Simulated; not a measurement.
Two G0W0 runs on SrHfO3 (Pm-3m).

It takes space group Pm-3m (No. 221, cubic). Conventional cell: a = 4.114 Å, b = 4.114 Å, c = 4.114 Å, α = 90.00°, β = 90.00°, γ = 90.00°. Sr has 12 O at 2.91 Å nearest. Nearest to Hf lie 6 O at 2.06 Å. O has 2 Hf at 2.06 Å and 4 Sr at 2.91 Å nearest. Farther neighbours and most contacts between anions are not listed.

```xyz
5
Lattice="4.1138 0.0000 0.0000 0.0000 4.1138 0.0000 0.0000 0.0000 4.1138" Properties=species:S:1:pos:R:3 pbc="T T T"
Sr    2.0569    2.0569    2.0569
Hf    0.0000    0.0000    0.0000
O     2.0569    0.0000    0.0000
O     0.0000    2.0569    0.0000
O     0.0000    0.0000    2.0569
```

The cell and positions come from the Crystallography Open Database and are kept as given unless a step says otherwise. Spin-orbit coupling is left out unless a run names it.

The first (start LDA, 4×4×4 mesh, 290 empty bands, screening to 150 eV, PAW set soft_1 files; 1 × NVIDIA H100 80GB HBM3 (shared by 3 runs) with 4 threads of AMD EPYC 7R13 (Zen 3), shared host) gave, on its mesh: starting gap 3.64 eV, G0W0 gap 5.44 eV, RPA ε∞ (mean) 4.44, 14 s.

Q: The second changes start from LDA to LDA+U(Hf-d,2). What does it give?

It gave: starting gap 3.97 eV, G0W0 gap 5.42 eV, RPA ε∞ (mean) 4.28, 14 s. The G0W0 gap moves by −0.01 eV, +0.33 eV from the start and −0.34 eV from the correction. Σc changes by +0.004 eV at the valence top and +0.05 eV at the conduction bottom, and Σx − Vxc between them by −0.39 eV.

Limits: not at the basis limit; no spin-orbit coupling; coarse k mesh.

[Paths, hosts, dates, memory and timing lines, banners, echoed tables and standing remarks are left out of the program output.]

[Logs are printed without paths, hosts, clocks, repeated set-up lines and the standing remarks that a program may print on its own settings, such as how far it seeks lower states.]

[Runs of the session that timed out or met a known fault of the program may be left out.]

[Cells called generated may have been cut or substituted from an entry of the Crystallography Open Database or the Materials Project.]

[Hosts, paths, dates, database ids (printed as entryN), source tags and the programs' standing remarks are cut or masked in the printed files.]
